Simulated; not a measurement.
# Bands by layer and vacuum level of bilayer T-CdCl2, part 2 of 2

Wanted: the bands by layer, the work function or ionisation potential, and valence spectra of bilayer T-CdCl2.

DFT, PBEsol, plane-wave PAW, default files, scalar-relativistic (the session's first sound run).

So far, gap on the k-mesh (eV): step 2 (relaxation) 3.79.

**3. Layer-resolved bands, DOS and potential (continued)**

The planar mean, electrostatic potential oscillates, so the rows of the table below give means over windows of 1 Å about each position, cut where the curve ends. Its maxima inside the range that stand out by 2 % of the span (Å: eV): 8.3: -1.39, 9.6: -1.56, 11.9: 7.23, 14.1: -1.56, 15.4: -1.39. Its minima: 7.7: -3.18, 9.0: -3.34, 10.4: -3.27, 13.3: -3.27, 14.7: -3.34, 16.0: -3.18.

From the valence-band maximum. Table of planar mean, electrostatic potential by z; means over each step:

z (Å), planar mean, electrostatic potential (eV) and a bar from the least value:
```
        0       7.87 ##############################
        1       7.87 ##############################
        2       7.87 ##############################
        3       7.87 ##############################
        4       7.87 ##############################
        5       7.86 ##############################
        6       7.58 #############################
        7       2.32 ##############
        8      -2.27 #
        9      -2.72 
       10      -2.35 #
       11       1.95 #############
       12       6.70 ###########################
       13      -0.48 ######
       14      -2.18 ##
       15      -2.47 #
       16      -2.32 #
       17       4.74 #####################
       18       7.75 ##############################
       19       7.86 ##############################
       20       7.87 ##############################
       21       7.87 ##############################
       22       7.87 ##############################
       23       7.87 ##############################
```

The intensity has structure finer than the step of the table below, so its rows give means over 1 eV, whole bins alone (the curve runs from -15.7 to 1.45 eV). Peaks (eV: height): Cl K-beta -0.4: 99.9; Cl K-beta, E along x -0.4: 90.7; Cl K-beta, E along y -0.4: 90.7; Cl K-beta, E along z -0.4: 118; Cl L2,3 -13.2: 97.4.

Shapes are the site's partial DOS without matrix elements, which overweights lines from ligand s bands. Intensity against emission energy less the core level's binding energy, zero at the valence-band maximum; means over each step; values in % of the unpolarised maximum:

```csv
emission energy less the core level's binding energy (eV),Cl K-beta,"Cl K-beta, E along x","Cl K-beta, E along y","Cl K-beta, E along z","Cl L2,3"
-15,0.228,0.214,0.214,0.258,0.333
-14,0.417,0.307,0.307,0.635,11.0
-13,0.605,0.402,0.402,1.01,48.0
-12,0.396,0.371,0.371,0.445,0.753
-11,0.454,0.454,0.454,0.455,0.181
-10,0.586,0.595,0.595,0.567,0.0842
-9,0.822,0.846,0.846,0.775,0.0504
-8,1.38,1.45,1.45,1.24,0.0375
-7,4.90,5.47,5.47,3.78,0.131
-6,9.34,9.68,9.68,8.65,1.12
-5,5.00,5.17,5.17,4.67,0.0440
-4,16.3,17.8,17.8,13.3,0.168
-3,45.8,46.3,46.3,44.8,1.11
-2,69.2,73.2,73.2,61.3,0.168
-1,88.5,86.5,86.5,92.5,0.114
0,70.2,64.5,64.5,81.4,0.0366
```

Window up to 8.5 eV. Shell moments, by row:

```csv
element,shell,occupied states an atom,centre of occupied part (eV),rms width of occupied part (eV),centre up to the window's top (eV),rms width up to the window's top (eV)
Cl,3s,1.958,-12.86,1.89,-12.52,3.099
Cl,3p,5.604,-1.606,1.506,-1.233,2.15
Cd,5s,0.6792,-5.573,4.257,1.303,5.718
Cd,5p*,0.201,-2.074,1.587,7.032,2.391
Cd,4d,9.99,-6.001,1.281,-5.999,1.291
```

Shapes are the site's partial DOS without matrix elements, which overweights lines from ligand s bands. Emission peaks, by row:

```csv
line,energy (eV),height (%)
Cl K-beta,-6.28,12.28
Cl K-beta,-1.38,87.74
Cl K-beta,-0.38,100
"Cl K-beta, E along x",-6.33,13.19
"Cl K-beta, E along x",-1.43,90.47
"Cl K-beta, E along x",-0.33,90.68
"Cl K-beta, E along y",-6.33,13.19
"Cl K-beta, E along y",-1.43,90.47
"Cl K-beta, E along y",-0.33,90.68
"Cl K-beta, E along z",-6.18,10.92
"Cl K-beta, E along z",-2.93,49.57
"Cl K-beta, E along z",-0.38,118.7
"Cl L2,3",-13.18,100
```

The broadened DOS, unweighted empty DOS by E, zero at the valence-band maximum; read off at these points:

```csv
E (eV),"broadened DOS, unweighted empty DOS (states/eV/cell)"
-0.95,0
-0.75,0
-0.45,0
-0.25,0
0.05,0
0.25,0
0.45,0
0.75,0
0.95,0
1.25,0
1.45,0
1.65,0
1.95,0
2.15,0
2.45,0
2.65,0
2.85,5.9e-6
3.15,6.0e-4
3.35,0.00574
3.65,0.0585
3.85,0.143
4.15,0.310
4.35,0.612
4.55,1.30
4.85,3.34
5.05,4.64
5.15,4.78
5.35,3.68
5.55,1.77
5.75,0.519
6.05,0.181
6.25,0.357
6.55,0.936
6.75,1.68
6.95,2.34
7.25,2.94
7.45,3.26
7.75,3.62
7.95,3.68
```

Recipe: projected DOS times atomic cross section and asymmetry factor (unpolarised light, 90° from the beam), occupied states only, Fermi edge at 300 K, a Lorentzian width of 0.05 eV growing by 0 eV per eV of binding energy, and a resolution of 0.3 eV. Each atom is damped by exp[−depth/(λ cos θ)], θ = 75° from the normal, λ from the universal curve. Curves are cut 10 eV under the photon energy, above any shell that the free atom's threshold puts out of reach, or at the lower edge of the window: 11.2 eV at 21.2 eV, 15.7 eV at 40.8 eV, 15.7 eV at 1486.7 eV, 15.7 eV at 8047.8 eV and 15.7 eV at 9251.7 eV. A star in tables and legends marks shells that hold the states left over by the projection (0.7 % of the filled ones), a stand-in for orbitals that the files don't project on. Matrix elements of the solid and inelastic losses aren't modelled, nor non-dipole terms, which matter above 3 keV.

How the area divides among the shells (%):

```csv
shell,21.2 eV,40.8 eV,1486.7 eV,8047.8 eV,9251.7 eV
Cl 3s,0.0,4.8,15.9,42.9,46.0
Cl 3p,84.4,5.6,12.0,6.1,5.7
Cd 5s,0.0,0.1,0.8,5.1,5.9
Cd 4d,15.5,89.5,71.2,45.7,42.1
```

Cross sections used, in Mb an electron:

```csv
shell,21.2 eV,40.8 eV,1486.7 eV,8047.8 eV,9251.7 eV
Cl 3s,-,0.19,0.0012,2.0e-5,1.4e-5
Cl 3p,2.7,0.12,3.8e-4,1.4e-6,8.2e-7
Cd 5s,0.0084,0.029,3.6e-4,1.4e-5,1.0e-5
Cd 4d,0.96,3.6,0.0026,1.1e-5,6.4e-6
```

Regions along c: top from 14.0 to 20.2 Å, middle from 9.7 to 14.0 Å.

States with weight above 0.08 nearest the zero at K of the zone, within the window kept, -6.1 to 5.5 eV (levels that the program groups as degenerate share a row):

```csv
E (eV),"weight, total","weight, top","weight, middle"
-6.00,2.00,0.90,0.20
-3.47,2.00,0.60,0.80
-2.36,1.00,0.23,0.54
-2.30,2.00,0.71,0.59
-2.15,1.00,0.28,0.45
-1.91,2.00,0.61,0.78
-0.50,1.00,0.36,0.28
-0.39,2.00,0.54,0.93
-0.29,1.00,0.32,0.36
5.44,2.00,0.69,0.61
```

States with weight above 0.08 nearest the zero at Γ of the zone, within the window kept, -6.1 to 5.5 eV (levels that the program groups as degenerate share a row):

```csv
E (eV),"weight, total","weight, top","weight, middle"
-3.06,1.00,0.29,0.41
-2.70,1.00,0.37,0.27
-1.15,1.00,0.33,0.34
-0.72,2.00,0.45,1.11
-0.63,2.00,0.56,0.89
-0.48,1.00,0.28,0.43
-0.07,2.00,0.67,0.67
0.00,2.00,0.56,0.89
3.79,1.00,0.32,0.35
4.41,1.00,0.35,0.30
```

States with weight above 0.08 nearest the zero at M of the zone, within the window kept, -6.1 to 5.5 eV (levels that the program groups as degenerate share a row):

```csv
E (eV),"weight, total","weight, top","weight, middle"
-3.01,1.00,0.29,0.41
-2.80,1.00,0.33,0.34
-1.64,1.00,0.25,0.49
-1.58,1.00,0.33,0.34
-1.51,1.00,0.30,0.41
-1.33,1.00,0.27,0.46
-0.46,1.00,0.34,0.31
-0.21,1.00,0.31,0.38
-0.07,1.00,0.30,0.40
-0.05,1.00,0.27,0.46
```

The largest force component on a free atom is 0.055 eV/Å, a little over the usual target of 0.03 eV/Å.

**4. With spin–orbit coupling**

This step: DFT, PBEsol, plane-wave PAW, default files, with spin-orbit coupling.

Spin–orbit coupling splits and shifts levels of heavy atoms, so the bands are solved again with spinors.

Contents of input.yaml:

```yaml
crystal:
  lattice:
    - [3.7783254248, 0.0, 0.0]
    - [-1.8891627124, 3.2721258016, 0.0]
    - [0.0, 0.0, 23.73]
  atoms:
    - { symbol: Cl, position: [0.0, 0.0, 0.6806902062] }
    - { symbol: Cd, position: [0.3333333333, 0.6666666667, 0.61979454] }
    - { symbol: Cl, position: [0.6666666667, 0.3333333333, 0.5593843076] }
    - { symbol: Cl, position: [0.3333333333, 0.6666666667, 0.4406156924] }
    - { symbol: Cd, position: [0.6666666667, 0.3333333333, 0.38020546] }
    - { symbol: Cl, position: [0.0, 0.0, 0.3193097938] }
kpoints:
  mp_grid: { grid: [12, 12, 1] }
  band_path:
    path:
      - [0.3333333333333, 0.3333333333333, 0.0]
      - [0.0, 0.0, 0.0]
      - [0.5, 0.0, 0.0]
      - [0.3333333333333, 0.3333333333333, 0.0]
    npoints: 20
scf:
  occupations: { method: fermi_dirac, width: 0.02 }
  n_extra_bands: 18
hamiltonian:
  xc: pbesol
  pseudopotentials: { kind: paw_fr }
output:
  forces: true
  write_potential: true
  volumetric_format: []
  fatbands: true
magnetization:
  noncollinear: true
  spin_orbit: true
```

Started as:

```
> dft run input.yaml --threads 4 --pin off --max-ram 12288MiB --backend cpu --events-out ev --progress --plain --runs-dir out
```

Run time: 91 s. Hardware: 4 threads of Intel Xeon Platinum 8488C (Sapphire Rapids), shared host; peak memory 2.3 GiB.

Numbers from this step:

```
free energy                                                         : -20623.1552 eV
Fermi energy                                                        : -0.006499 eV
gap on the k-mesh                                                   : 3.763 eV
gap on the path                                                     : 3.763 eV
least direct gap on the path                                        : 3.763 eV
valence top on path                                                 : 0 eV
ionisation potential, upper face                                    : 7.840 eV
upper vacuum level less the lowest empty level (Kohn–Sham affinity) : 4.077 eV
ionisation potential, lower face                                    : 7.840 eV
```

The electronic bands at the labelled points (eV, zero at the valence-band maximum; v1 is the highest filled band, c1 the lowest empty one):

```csv
point,v4,v3,v2,v1
K,-0.41,-0.41,-0.31,-0.31
halfway,-0.34,-0.34,-0.07,-0.07
Γ,-0.04,-0.04,0.00,0.00
halfway,-0.18,-0.18,-0.06,-0.06
M,-0.11,-0.11,-0.05,-0.05
halfway,-0.27,-0.27,-0.14,-0.14
K,-0.41,-0.41,-0.31,-0.31
```

Side by side:

```csv
quantity,this run,base run,difference
"ionisation potential, upper face (eV)",7.8405,7.8665,-0.0260
upper vacuum level less the lowest empty level (Kohn–Sham affinity) (eV),4.0774,4.0793,-0.00190
gap on the k-mesh (eV),3.7632,3.7872,-0.0240
```

**5. Results**

* ionisation potential: 7.87 eV
* electron affinity (Kohn–Sham): 4.08 eV

In words: The valence top of bilayer T-CdCl2 lies 7.87 eV below the vacuum and the lowest empty level 4.08 eV without spin–orbit coupling (7.84 and 4.08 eV with it). The gap on the path is direct at Γ. At 21.2 eV the valence spectrum has its highest listed peaks within 10.8 eV at 0.2 eV (Cl 3p), 1.5 eV (Cl 3p), 2.5 eV (Cl 3p), 3.3 eV (Cl 3p) and 6.2 eV (Cd 4d). At 1486.7 eV the valence spectrum has its highest listed peak within 13 eV at 6.1 eV (Cd 4d). The shell named is the one with most of the intensity, cross sections included, not always the one with most states there. In the main run, from 1486.7 eV towards hard X-rays the Cl 3s share grows by 30 points, as its cross section falls more slowly with photon energy than those of the shells it gains on. With spin-orbit coupling on, the ionisation potential moves from 7.87 to 7.84 eV. Semilocal functionals put filled localised shells such as Cd 4d too near the top of the filled states. The affinity uses the Kohn–Sham gap, which is too small, so the true affinity is lower and the true ionisation potential usually higher.

[Logs are printed without paths, hosts, clocks, repeated set-up lines and the standing remarks that a program may print on its own settings, such as how far it seeks lower states.]

[Hosts, paths, dates, database ids (printed as entryN), source tags and the programs' standing remarks are cut or masked in the printed files.]

[Maps of the electrostatic potential energy from the program leave out the sawtooth potential of an applied field or a dipole correction, so their vacuum need not be flat; work functions include it.]
